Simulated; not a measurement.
# AgI (F-43m): converging a phonon calculation, part 2 of 3

How do the frequencies of AgI (F-43m) move with q mesh, k mesh and cutoff?

DFT LDA, scalar-relativistic, plane waves, PAW; PAW set soft_1.

So far, highest frequency on the path or at a solved wavevector (cm⁻¹): step 3 (the dispersion) 138; step 4 (q mesh 2×2×2) 139; step 5 (q mesh 3×3×3) 138. The relaxed cell has a = 6.348 Å (conventional setting).

The database entry behind the starting cell differs from later determinations by our own check (about 0.3 % short), so it need not match the best structure at ambient conditions.

### Step 6. Another k mesh, k-mesh 4×4×4, q mesh 2×2×2

The k mesh is changed to 4×4×4 on a small fixed q mesh, to find the coarsest that serves.

input.yaml

```yaml
crystal:
  lattice:
    - [0.0, 3.1740386825, 3.1740386825]
    - [3.1740386825, 0.0, 3.1740386825]
    - [3.1740386825, 3.1740386825, 0.0]
  atoms:
    - { symbol: Ag, position: [0.0, 0.0, 0.0] }
    - { symbol: I, position: [0.25, 0.25, 0.25] }
kpoints:
  mp_grid: { grid: [4, 4, 4] }
hamiltonian:
  xc: lda
  pseudopotentials: { kind: paw, paw: { folder: soft_1 }, xc_functional: pbe }
scf:
  occupations: { method: fixed }
output:
  eigenvalues: true
phonons:
  method: dfpt
  dielectric: true
  rigid_motions: translations
  qmesh: [2, 2, 2]
  temperatures: { t_max: 1000, t_step: 50 }
  qpath:
    path:
      - [[0.0, 0.0, 0.0], [-0.5, -0.5, 0.0], [-0.375, -0.375, 0.25]]
      - [[-0.375, 0.0, 0.375], [0.0, 0.0, 0.0], [0.0, 0.0, 0.5], [-0.5, -0.25, 0.25], [-0.5, -0.5, 0.0]]
    npoints: 10
```

Started as:

```bash
> dft run input.yaml --threads 4 --pin off --max-ram 10240MiB --backend cpu --events-out ev --progress --plain --runs-dir out
```

Numbers of over 12 decimals in the logs are rounded to 6 here.

Log:

```text
[...]
Crystal: 2 atoms, lattice volume = 63.954 Å³
Basis set: ecut = 420 eV, 1243 PW (Γ), exchange–correlation on 64×64×64 points (8 copies of the dense FFT grid, shifted against one another)
Bands: 22, of which v1, the nominal top of the filled ones, is band 18 counted from 1 (17 counted from 0)
Symmetry: 24 space group operations
k-points: 18 of 64 (irreducible under 4 space group operations, time reversal used)
[...]
SCF iter   1: F=—  HF=-14815.081523 eV  |F-HF|=—  |Δ(HF+E_count)|=         —  Δρ=4.36e-2  dr2=2.00e0  ethr=3.10e-3  ⟨swp⟩=4.8  Hψ=1533  notcnv=0  defer=28
[...]
SCF iter   9: F=-14814.409816 eV  HF=-14814.409816 eV  |F-HF|=9.09e-12  |Δ(HF+E_count)|=  3.91e-10  Δρ=1.20e-7  dr2=8.13e-12  ethr=1.00e-12  ⟨swp⟩=12.4  Hψ=2910  notcnv=0
SCF 1 converged in 9 iterations: F = -14814.409816 eV  dr2 = 8.13e-12
[...]
DFPT response loops at Γ: preconditioner auto → none (the input reference at scf.mixing.eps_inf says where Resta's filter doesn't serve); β = 0.50; Broyden in place of MSR1
── the response to a field inside a basis, on 6×6×6 k-points: an SCF that follows is theirs, and a resumed run solves both again ──
Bands: 19, of which v1, the nominal top of the filled ones, is band 18 counted from 1 (17 counted from 0)
k-points: 28
[...]
Eigensolver: Dense (28 Hₖ)
SCF iter   1: F=—  HF=-14814.429691 eV  |F-HF|=—  |Δ(HF+E_count)|=         —  Δρ=5.83e-4  dr2=3.88e-4  ethr=1.00e-1
[...]
SCF iter   5: F=-14814.429573 eV  HF=-14814.429573 eV  |F-HF|=3.12e-8  |Δ(HF+E_count)|=   3.01e-8  Δρ=8.59e-6  dr2=4.02e-8  ethr=4.72e-10
SCF 1 converged in 5 iterations: F = -14814.429573 eV  dr2 = 4.02e-8
[...]
WARN: field response: ε∞ stands inside a basis, on 6×6×6 points; the force constants stand on the 4×4×4 k-mesh, whose period is 9.95 times the interband length at k = (0.0000, 0.0000, 0.0000), direct gap 1.050 eV, under 14: take them and everything formed from them as unconverged, and compare with a denser kpoints.mp_grid
[...]
SCF converged after 9 iterations
Free energy (F): -14814.409816 eV
[...]
Internal energy: -14814.409816 eV  (E = F + TS)
E sigma→0 (E₀):  -14814.409816 eV
Fermi energy:    7.575033 eV
[...]
--- Band table (eV; the first three rows and the last of 18) ---
  k-point 0: bands = [... 14 lower, 4.1404, 7.5750, 7.5750, 7.5750, 8.6253, 13.1054, 13.1054, 13.1054]
  k-point 1: bands = [... 14 lower, 4.1353, 5.6363, 7.1476, 7.1476, 9.9692, 13.1021, 13.6057, 13.6057]
  k-point 2: bands = [... 14 lower, 4.1752, 4.3115, 6.7390, 6.7390, 10.0812, 13.6296, 13.6296, 14.6354]
  k-point 17: bands = [... 14 lower, 4.3852, 4.5208, 5.0695, 5.7016, 12.3807, 12.5551, 13.7892, 14.3923]
--- Phonons (Γ-DFPT): 2 representative perturbations + reference, on 18 of 64 k-points (Σ response iterations 6) ---
  k mesh reduced under 4 symmetry operations, with k and −k counted as one. Each operation leaves every solved perturbation unchanged. A smaller set is not considered because the run solves the response to a homogeneous field
  ASR residual: 6.641e-5 → 0.000e0 eV/Å²; symmetrization residual: 4.380e-5 eV/Å²
  ASR residual per site (eV/Å²): 6.64e-5 5.71e-5
  Γ frequencies (cm⁻¹): 0.00 0.00 0.00 117.16 117.16 117.16
  ε∞ (high-frequency dielectric tensor):
        5.930513    -0.000000     0.000000
       -0.000000     5.930513     0.000000
        0.000000     0.000000     5.930513
  ε⁰ (static dielectric tensor: ions relaxed, cell fixed):
        7.269497    -0.000000     0.000000
       -0.000000     7.269497     0.000000
        0.000000     0.000000     7.269497
  ε⁰ − ε∞ (ionic part):
        1.338984     0.000000    -0.000000
        0.000000     1.338984     0.000000
       -0.000000     0.000000     1.338984
  softest optical mode at Γ: 117.16 cm⁻¹; the repairs (sum rule, projections) moved no ω² at Γ by more than (0.91 cm⁻¹)²
  Born effective charges Z* (e; rows j = field, columns β = displacement):
    site 0:
         1.18021    0.00000   -0.00000
         0.00000    1.18021    0.00000
        -0.00000    0.00000    1.18021
    site 1:
        -1.18021   -0.00000    0.00000
        -0.00000   -1.18021   -0.00000
         0.00000   -0.00000   -1.18021
  Z* charge neutrality: 7.190e-4 e pre-enforcement
  solved inside a basis spanned on kpoints, on 6×6×6 k-points transformed towards the longest dipole: ε∞ is read to err by 1.6e-2, Z* by 2.0e-2 e (field_mesh: kpoints solves on kpoints); Z* is corrected for what the basis lacks
  optical modes at Γ without the LO–TO term, one row a degenerate level:
      ω (cm⁻¹)  modes    IR ((D/Å)²/amu)
        117.16      3             1.6534
  optical modes at Γ + LO–TO along q̂ = [1.0000, 0.0000, 0.0000]:
      ω (cm⁻¹)  modes    IR ((D/Å)²/amu)
        117.16      2             1.1023
        129.72      1             0.5511
  optical modes at Γ + LO–TO along q̂ = [0.0000, 1.0000, 0.0000]:
      ω (cm⁻¹)  modes    IR ((D/Å)²/amu)
        117.16      2             1.1023
        129.72      1             0.5511
  optical modes at Γ + LO–TO along q̂ = [0.0000, 0.0000, 1.0000]:
      ω (cm⁻¹)  modes    IR ((D/Å)²/amu)
        117.16      2             1.1023
        129.72      1             0.5511
--- Phonons (arbitrary-q DFPT): 3 irreducible q on the 2×2×2 mesh ---
[...]
interpolated dispersion: 63 rows × 6 modes
[...]
```

Run time: 12 s. Hardware: 4 threads of AMD EPYC 7R13 (Zen 3), shared host; peak memory 0.54 GiB; 42 s of CPU time.

The run finished; it serves as a test, and its numbers are not taken as the result.

### Step 7. Another k mesh, k-mesh 6×6×6, q mesh 2×2×2

The k mesh is changed to 6×6×6 on a small fixed q mesh, to find the coarsest that serves.

Edit input.yaml of step 6 so:

```diff
@@ -9,3 +9,3 @@
 kpoints:
-  mp_grid: { grid: [4, 4, 4] }
+  mp_grid: { grid: [6, 6, 6] }
 hamiltonian:
```

Log:

```text
[...]
Crystal: 2 atoms, lattice volume = 63.954 Å³
Basis set: ecut = 420 eV, 1243 PW (Γ), exchange–correlation on 64×64×64 points (8 copies of the dense FFT grid, shifted against one another)
Bands: 22, of which v1, the nominal top of the filled ones, is band 18 counted from 1 (17 counted from 0)
Symmetry: 24 space group operations
k-points: 46 of 216 (irreducible under 4 space group operations, time reversal used)
[...]
SCF iter   1: F=—  HF=-14815.121697 eV  |F-HF|=—  |Δ(HF+E_count)|=         —  Δρ=4.38e-2  dr2=2.04e0  ethr=3.10e-3  ⟨swp⟩=4.9  Hψ=3902  notcnv=0  defer=85
[...]
SCF iter  10: F=-14814.435906 eV  HF=-14814.435906 eV  |F-HF|=5.46e-12  |Δ(HF+E_count)|=  5.82e-11  Δρ=5.18e-8  dr2=1.87e-12  ethr=1.00e-12  ⟨swp⟩=7.0  Hψ=4595  notcnv=0
SCF 1 converged in 10 iterations: F = -14814.435906 eV  dr2 = 1.87e-12
[...]
Bands: 19, of which v1, the nominal top of the filled ones, is band 18 counted from 1 (17 counted from 0)
k-points: 60
[...]
Eigensolver: Dense (60 Hₖ)
SCF iter   1: F=—  HF=-14814.428966 eV  |F-HF|=—  |Δ(HF+E_count)|=         —  Δρ=1.76e-4  dr2=9.33e-6  ethr=1.00e-1
[...]
SCF iter   5: F=-14814.428966 eV  HF=-14814.428966 eV  |F-HF|=1.46e-11  |Δ(HF+E_count)|=   2.03e-8  Δρ=6.86e-7  dr2=1.41e-10  ethr=2.94e-10
SCF 1 converged in 5 iterations: F = -14814.428966 eV  dr2 = 1.41e-10
[...]
SCF converged after 10 iterations
Free energy (F): -14814.435906 eV
[...]
Internal energy: -14814.435906 eV  (E = F + TS)
E sigma→0 (E₀):  -14814.435906 eV
Fermi energy:    7.563501 eV
[...]
--- Band table (eV; the first three rows and the last of 46) ---
  k-point 0: bands = [... 14 lower, 4.1376, 7.5635, 7.5635, 7.5635, 8.6210, 13.1018, 13.1018, 13.1018]
  k-point 1: bands = [... 14 lower, 4.1308, 6.3769, 7.3454, 7.3454, 9.5977, 12.8441, 13.4082, 13.4082]
  k-point 2: bands = [... 14 lower, 4.1452, 4.9714, 6.9328, 6.9328, 10.0812, 13.6655, 13.6655, 13.7239]
  k-point 45: bands = [... 14 lower, 4.2199, 4.4849, 5.4126, 6.0276, 11.8649, 12.5989, 13.7386, 15.3130]
[...]
ASR residual: 1.670e-4 → 0.000e0 eV/Å²; symmetrization residual: 4.669e-5 eV/Å²
  ASR residual per site (eV/Å²): 1.67e-4 9.62e-5
  Γ frequencies (cm⁻¹): 0.00 0.00 0.00 117.43 117.43 117.43
  ε∞ (high-frequency dielectric tensor):
        5.930455    -0.000000     0.000000
       -0.000000     5.930455     0.000000
        0.000000     0.000000     5.930455
  ε⁰ (static dielectric tensor: ions relaxed, cell fixed):
        7.263935    -0.000000     0.000000
       -0.000000     7.263935     0.000000
        0.000000     0.000000     7.263935
  ε⁰ − ε∞ (ionic part):
        1.333480    -0.000000    -0.000000
       -0.000000     1.333480    -0.000000
       -0.000000    -0.000000     1.333480
[...]
Born effective charges Z* (e; rows j = field, columns β = displacement):
    site 0:
         1.18048    0.00000   -0.00000
        -0.00000    1.18048    0.00000
         0.00000    0.00000    1.18048
    site 1:
        -1.18048   -0.00000    0.00000
         0.00000   -1.18048   -0.00000
        -0.00000   -0.00000   -1.18048
  Z* charge neutrality: 1.026e-3 e pre-enforcement
[...]
optical modes at Γ without the LO–TO term, one row a degenerate level:
      ω (cm⁻¹)  modes    IR ((D/Å)²/amu)
        117.43      3             1.6542
  optical modes at Γ + LO–TO along q̂ = [1.0000, 0.0000, 0.0000]:
      ω (cm⁻¹)  modes    IR ((D/Å)²/amu)
        117.43      2             1.1028
        129.96      1             0.5514
  optical modes at Γ + LO–TO along q̂ = [0.0000, 1.0000, 0.0000]:
      ω (cm⁻¹)  modes    IR ((D/Å)²/amu)
        117.43      2             1.1028
        129.96      1             0.5514
  optical modes at Γ + LO–TO along q̂ = [0.0000, 0.0000, 1.0000]:
      ω (cm⁻¹)  modes    IR ((D/Å)²/amu)
        117.43      2             1.1028
        129.96      1             0.5514
--- Phonons (arbitrary-q DFPT): 3 irreducible q on the 2×2×2 mesh ---
[...]
interpolated dispersion: 63 rows × 6 modes
[...]
```

Elapsed: 22 s, on 4 threads; peak memory 0.64 GiB; 79 s of CPU time.

The run finished; it serves as a test, and its numbers are not taken as the result.

### Step 8. Another k mesh, k-mesh 8×8×8, q mesh 2×2×2

The k mesh is changed to 8×8×8 on a small fixed q mesh, to find the coarsest that serves.

Edit input.yaml of step 7 so:

```diff
@@ -9,3 +9,3 @@
 kpoints:
-  mp_grid: { grid: [6, 6, 6] }
+  mp_grid: { grid: [8, 8, 8] }
 hamiltonian:
```

Log:

```text
[...]
Crystal: 2 atoms, lattice volume = 63.954 Å³
Basis set: ecut = 420 eV, 1243 PW (Γ), exchange–correlation on 64×64×64 points (8 copies of the dense FFT grid, shifted against one another)
Bands: 22, of which v1, the nominal top of the filled ones, is band 18 counted from 1 (17 counted from 0)
Symmetry: 24 space group operations
[...]
optical modes at Γ + LO–TO along q̂ = [0.0000, 1.0000, 0.0000]:
      ω (cm⁻¹)  modes    IR ((D/Å)²/amu)
        117.49      2             1.1027
        130.01      1             0.5514
  optical modes at Γ + LO–TO along q̂ = [0.0000, 0.0000, 1.0000]:
      ω (cm⁻¹)  modes    IR ((D/Å)²/amu)
        117.49      2             1.1027
        130.01      1             0.5514
--- Phonons (arbitrary-q DFPT): 3 irreducible q on the 2×2×2 mesh ---
[...]
interpolated dispersion: 63 rows × 6 modes
[...]
[key lines of the parts left out:]
SCF converged after 10 iterations
Free energy (F): -14814.437743 eV
Fermi energy:    7.562164 eV
```

Elapsed: 38 s, on 4 threads; peak memory 0.85 GiB.

Frequencies (cm⁻¹) solved at each irreducible wavevector; negative means imaginary. Frequencies by wavevector, by row:

```tsv
q in reciprocal lattice units	star	mode 1	mode 2	mode 3	mode 4	mode 5	mode 6
0 0 0	1	0	0	0	117.5	117.5	117.5
0 0 -0.5	4	20.5	20.5	83.5	125.5	125.5	133.3
0 -0.5 -0.5	3	26.6	26.6	99.1	121.1	133.8	133.8
```

The highest optical mode at the zone centre (no LO-TO term) is 117.5 cm⁻¹, -0.0 cm⁻¹ against the base run.

The log warns of the k mesh: “the force constants stand on the 8×8×8 k-mesh, whose period is 12.19 times the interband length at k = (0.0000, 0.0000, 0.0000), direct gap 1.058 eV, under 14: take them and everything formed from them as unconverged”.

### Step 9. Another k mesh, q mesh 2×2×2

The k mesh is changed to 12×12×12 on a small fixed q mesh, to find the coarsest that serves.

Edit input.yaml of step 8 so:

```diff
@@ -9,3 +9,3 @@
 kpoints:
-  mp_grid: { grid: [8, 8, 8] }
+  mp_grid: { grid: [12, 12, 12] }
 hamiltonian:
```

Log:

```text
[...]
Crystal: 2 atoms, lattice volume = 63.954 Å³
Basis set: ecut = 420 eV, 1243 PW (Γ), exchange–correlation on 64×64×64 points (8 copies of the dense FFT grid, shifted against one another)
Bands: 22, of which v1, the nominal top of the filled ones, is band 18 counted from 1 (17 counted from 0)
Symmetry: 24 space group operations
[...]
optical modes at Γ + LO–TO along q̂ = [0.0000, 1.0000, 0.0000]:
      ω (cm⁻¹)  modes    IR ((D/Å)²/amu)
        117.51      2             1.1023
        130.03      1             0.5511
  optical modes at Γ + LO–TO along q̂ = [0.0000, 0.0000, 1.0000]:
      ω (cm⁻¹)  modes    IR ((D/Å)²/amu)
        117.51      2             1.1023
        130.03      1             0.5511
--- Phonons (arbitrary-q DFPT): 3 irreducible q on the 2×2×2 mesh ---
[...]
interpolated dispersion: 63 rows × 6 modes
[...]
[key lines of the parts left out:]
SCF converged after 9 iterations
Free energy (F): -14814.437997 eV
Fermi energy:    7.561883 eV
```

The job ended after 98 s (4 threads; peak memory 1.7 GiB).

The highest optical mode at the zone centre (no LO-TO term) is 117.5 cm⁻¹, +0.0 cm⁻¹ against the base run.

### Step 10. Another cutoff, cutoff 170 eV, q mesh 2×2×2

The cutoff is set to 170 eV on a small fixed q mesh.

Edit input.yaml of step 9 so:

```diff
@@ -19,4 +19,2 @@
   method: dfpt
-  dielectric: true
-  rigid_motions: translations
   qmesh: [2, 2, 2]
@@ -28 +26,3 @@
     npoints: 10
+basis:
+  ecutwfc: 170
```

Log:

```text
Warning: basis.ecutwfc = 170 eV is below the records' recommended 420 eV, and the density's cutoff is lower with it unless basis.ecutrho_ratio is high enough to keep the records' density cutoff: compare with a run at a higher cutoff
[...]
Crystal: 2 atoms, lattice volume = 63.954 Å³
Basis set: ecut = 170 eV, 331 PW (Γ), exchange–correlation on 40×40×40 points (8 copies of the dense FFT grid, shifted against one another)
Bands: 22, of which v1, the nominal top of the filled ones, is band 18 counted from 1 (17 counted from 0)
Symmetry: 24 space group operations
k-points: 72 of 1728 (time reversal used)
[...]
SCF iter   1: F=—  HF=-14781.665170 eV  |F-HF|=—  |Δ(HF+E_count)|=         —  Δρ=1.44e-1  dr2=8.71e0  ethr=3.10e-3  ⟨swp⟩=4.2  Hψ=5514  notcnv=0  defer=128
[...]
SCF iter   9: F=-14775.967238 eV  HF=-14775.967238 eV  |F-HF|=3.64e-12  |Δ(HF+E_count)|=  2.27e-10  Δρ=4.83e-8  dr2=1.05e-12  ethr=1.00e-12  ⟨swp⟩=5.4  Hψ=8396  notcnv=0
SCF 1 converged in 9 iterations: F = -14775.967238 eV  dr2 = 1.05e-12
[...]
k-points: 280 of 1728 (irreducible under 4 space group operations, time reversal used)
[...]
SCF iter   3: F=-14775.967238 eV  HF=-14775.967238 eV  |F-HF|=1.09e-11  |Δ(HF+E_count)|=  1.46e-11  Δρ=1.06e-7  dr2=1.21e-11  ethr=1.00e-12  ⟨swp⟩=1.0  Hψ=13440  notcnv=0
SCF 2 converged in 3 iterations: F = -14775.967238 eV  dr2 = 1.21e-11
[...]
Bands: 19, of which v1, the nominal top of the filled ones, is band 18 counted from 1 (17 counted from 0)
k-points: 182 of 1728 (irreducible under 6 space group operations, time reversal used)
[...]
Eigensolver: Dense (182 Hₖ)
SCF iter   1: F=—  HF=-14815.018089 eV  |F-HF|=—  |Δ(HF+E_count)|=         —  Δρ=1.50e-1  dr2=8.96e0  ethr=1.00e-1
[...]
SCF iter   8: F=-14810.328130 eV  HF=-14810.328130 eV  |F-HF|=9.82e-10  |Δ(HF+E_count)|=   8.55e-7  Δρ=1.22e-6  dr2=1.48e-9  ethr=7.70e-9
SCF 1 converged in 8 iterations: F = -14810.328130 eV  dr2 = 1.48e-9
[...]
SCF converged after 9 iterations
Free energy (F): -14775.967238 eV
[...]
Internal energy: -14775.967238 eV  (E = F + TS)
E sigma→0 (E₀):  -14775.967238 eV
Fermi energy:    7.157592 eV
[...]
--- Band table (eV; the first three rows and the last of 72) ---
  k-point 0: bands = [... 14 lower, 2.5413, 7.1576, 7.1576, 7.1576, 8.3201, 13.4363, 13.4363, 13.4363]
  k-point 1: bands = [... 14 lower, 2.6262, 6.7491, 7.1196, 7.1196, 8.7885, 13.2631, 13.5222, 13.5222]
  k-point 2: bands = [... 14 lower, 2.8438, 6.0395, 7.0621, 7.0621, 9.4586, 13.1476, 13.7522, 13.7522]
  k-point 71: bands = [... 14 lower, 3.0522, 3.4933, 4.9739, 5.3603, 12.3245, 12.7351, 13.8991, 14.5953]
[...]
ASR residual: 2.973e-5 → 0.000e0 eV/Å²; symmetrization residual: 4.276e-5 eV/Å²
  ASR residual per site (eV/Å²): 2.97e-5 2.60e-5
  Γ frequencies (cm⁻¹): 0.00 0.00 0.00 120.64 120.64 120.64
  Unit cell's response to a homogeneous field: 3 representative field directions (Σ response iterations 15)
  ε∞ (high-frequency dielectric tensor):
        5.747082     0.000000    -0.000000
        0.000000     5.747082     0.000000
       -0.000000     0.000000     5.747082
  ε⁰ (static dielectric tensor): not given — the deck does not say what the cell's rigid motions are, and on a molecule in a box or a wire the rigid rotations would enter the sum over the modes at Γ. For a crystal or a slab, whose only rigid motions are the translations, set phonons.rigid_motions: translations.
  Born effective charges Z* (e; rows j = field, columns β = displacement):
    site 0:
         1.30647    0.00000   -0.00000
        -0.00000    1.30647    0.00000
        -0.00000    0.00000    1.30647
    site 1:
        -1.30647   -0.00000    0.00000
         0.00000   -1.30647   -0.00000
         0.00000   -0.00000   -1.30647
  Z* charge neutrality: 1.815e-2 e pre-enforcement
  solved inside a basis spanned on the 12×12×12 k-mesh, on 12×12×12 k-points, its susceptibility summed on 16×16×16: ε∞ is read to err by 3.9e-2, Z* by 3.6e-2 e; Z* is corrected for what the basis lacks
  optical modes at Γ without the LO–TO term, one row a degenerate level:
      ω (cm⁻¹)  modes    IR ((D/Å)²/amu)
        120.64      3             2.0261
  optical modes at Γ + LO–TO along q̂ = [1.0000, 0.0000, 0.0000]:
      ω (cm⁻¹)  modes    IR ((D/Å)²/amu)
        120.64      2             1.3507
        135.92      1             0.6754
  optical modes at Γ + LO–TO along q̂ = [0.0000, 1.0000, 0.0000]:
      ω (cm⁻¹)  modes    IR ((D/Å)²/amu)
        120.64      2             1.3507
        135.92      1             0.6754
  optical modes at Γ + LO–TO along q̂ = [0.0000, 0.0000, 1.0000]:
      ω (cm⁻¹)  modes    IR ((D/Å)²/amu)
        120.64      2             1.3507
        135.92      1             0.6754
--- Phonons (arbitrary-q DFPT): 3 irreducible q on the 2×2×2 mesh ---
[...]
interpolated dispersion: 63 rows × 6 modes
[...]
```

Run time: 73 s. Hardware: 4 threads; peak memory 1.8 GiB; 4.7 min of CPU time.

The run finished; it serves as a test, and its numbers are not taken as the result.

[end of part 2 of 3]

[Logs are printed without paths, hosts, clocks, repeated set-up lines and the standing remarks that a program may print on its own settings, such as how far it seeks lower states.]

[Hosts, paths, dates, database ids (printed as entryN), source tags and the programs' standing remarks are cut or masked in the printed files.]
